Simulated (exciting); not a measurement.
Two BSE runs for the Zr L₃ edge of SrZrO3, space group P4mm. Run A: exciting, all-electron LAPW+lo, LDA, exchange and screened direct term (singlet BSE), 3×3×3 shifted k points, 37 conduction bands, |G+q| up to 3 bohr⁻¹ (2 in the exchange term), full RPA screening with nempty = 63, Lorentzian half width 0.79 eV. Run B differs in one setting: k mesh, kernel cutoff, basis, band set, screening or width.

Energy from the Kohn–Sham onset, core level to the lowest empty state found on the meshes used; one zero for both, scaled to A's maximum:

| E (eV) | A | B |
| --- | --- | --- |
| -10.0 | 0.02 | 0.00 |
| -9.5 | 0.02 | 0.00 |
| -9.0 | 0.02 | 0.01 |
| -8.5 | 0.02 | 0.01 |
| -8.0 | 0.03 | 0.01 |
| -7.5 | 0.03 | 0.01 |
| -7.0 | 0.04 | 0.01 |
| -6.5 | 0.05 | 0.01 |
| -6.0 | 0.06 | 0.02 |
| -5.5 | 0.08 | 0.02 |
| -5.0 | 0.11 | 0.03 |
| -4.5 | 0.15 | 0.04 |
| -4.0 | 0.24 | 0.08 |
| -3.5 | 0.42 | 0.17 |
| -3.0 | 0.75 | 0.64 |
| -2.5 | 1.00 | 3.19 |
| -2.0 | 0.74 | 0.53 |
| -1.5 | 0.47 | 0.18 |
| -1.0 | 0.39 | 0.13 |
| -0.5 | 0.45 | 0.21 |
| 0.0 | 0.63 | 1.00 |
| 0.5 | 0.68 | 0.97 |
| 1.0 | 0.56 | 0.74 |
| 1.5 | 0.40 | 0.34 |
| 2.0 | 0.27 | 0.18 |
| 2.5 | 0.19 | 0.11 |
| 3.0 | 0.14 | 0.07 |
| 3.5 | 0.12 | 0.06 |
| 4.0 | 0.11 | 0.09 |
| 4.5 | 0.10 | 0.10 |
| 5.0 | 0.09 | 0.06 |
| 5.5 | 0.07 | 0.04 |
| 6.0 | 0.07 | 0.04 |
| 6.5 | 0.06 | 0.05 |
| 7.0 | 0.06 | 0.04 |
| 7.5 | 0.05 | 0.03 |
| 8.0 | 0.05 | 0.04 |
| 8.5 | 0.06 | 0.05 |
| 9.0 | 0.06 | 0.05 |
| 9.5 | 0.06 | 0.06 |
| 10.0 | 0.06 | 0.06 |
| 10.5 | 0.06 | 0.06 |
| 11.0 | 0.06 | 0.06 |
| 11.5 | 0.06 | 0.06 |
| 12.0 | 0.07 | 0.06 |
| 12.5 | 0.07 | 0.06 |
| 13.0 | 0.08 | 0.07 |
| 13.5 | 0.08 | 0.08 |
| 14.0 | 0.09 | 0.12 |
| 14.5 | 0.09 | 0.10 |
| 15.0 | 0.08 | 0.06 |
| 15.5 | 0.08 | 0.10 |
| 16.0 | 0.08 | 0.08 |
| 16.5 | 0.07 | 0.07 |
| 17.0 | 0.07 | 0.07 |
| 17.5 | 0.07 | 0.06 |
| 18.0 | 0.07 | 0.08 |
| 18.5 | 0.06 | 0.07 |
| 19.0 | 0.06 | 0.06 |
| 19.5 | 0.05 | 0.04 |
| 20.0 | 0.04 | 0.03 |
| 20.5 | 0.04 | 0.04 |
| 21.0 | 0.04 | 0.04 |
| 21.5 | 0.04 | 0.04 |
| 22.0 | 0.04 | 0.04 |
| 22.5 | 0.04 | 0.04 |

Which is the likeliest?

The half width (eV) from 0.79 to 0.2. The spectrum differs from run A by 92 % r.m.s. The highest maximum lies at -2.5 eV (3.22), against -2.5 eV (1.00). Only the width of each line changes; the area stays. A table step wider than the lines misses their tops. Other settings could leave a like mark; this is the change that was made.

Measured cost of this study's runs, whether or not they are used above (exciting, LDA, LAPW, SrZrO3, 5 atoms), on shared hosts:

| run | k-mesh | empty bands | hardware | runs | wall time |
| --- | --- | --- | --- | --- | --- |
| SCF | 4×4×4 | – | 4 MPI ranks of Intel Xeon at 2.70GHz | 2 | 1.8 to 1.9 min each |
| core-level BSE | 3×3×3 | 37 | 4 MPI ranks of Intel Xeon at 2.70GHz | 1 | 20 min |
| independent-particle core spectrum, from stored matrix elements | 3×3×3 | 37 | 4 threads of Intel Xeon at 2.70GHz | 1 | 3 s |
| core-level BSE without the direct term, from stored matrix elements | 3×3×3 | 37 | 4 threads of Intel Xeon at 2.70GHz | 1 | 80 s |
| core-level BSE without exchange, from stored matrix elements | 3×3×3 | 37 | 4 threads of Intel Xeon at 2.70GHz | 1 | 90 s |
| core-level BSE, from stored matrix elements | 3×3×3 | 37 | 4 threads of Intel Xeon at 2.70GHz | 1 | 88 s |
| SCF (altered settings) | 4×4×4 | – | 4 MPI ranks of Intel Xeon at 2.70GHz | 1 | 2.2 min |
| core-level BSE (altered settings) | 2×2×2 | 37 | 4 MPI ranks of Intel Xeon at 2.70GHz | 1 | 5.3 min |

Each time is that of one step. Some steps read the files of earlier runs, which need not all be listed here.

[Hosts, paths, dates, database ids (printed as entryN), source tags and the programs' standing remarks are cut or masked in the printed files.]
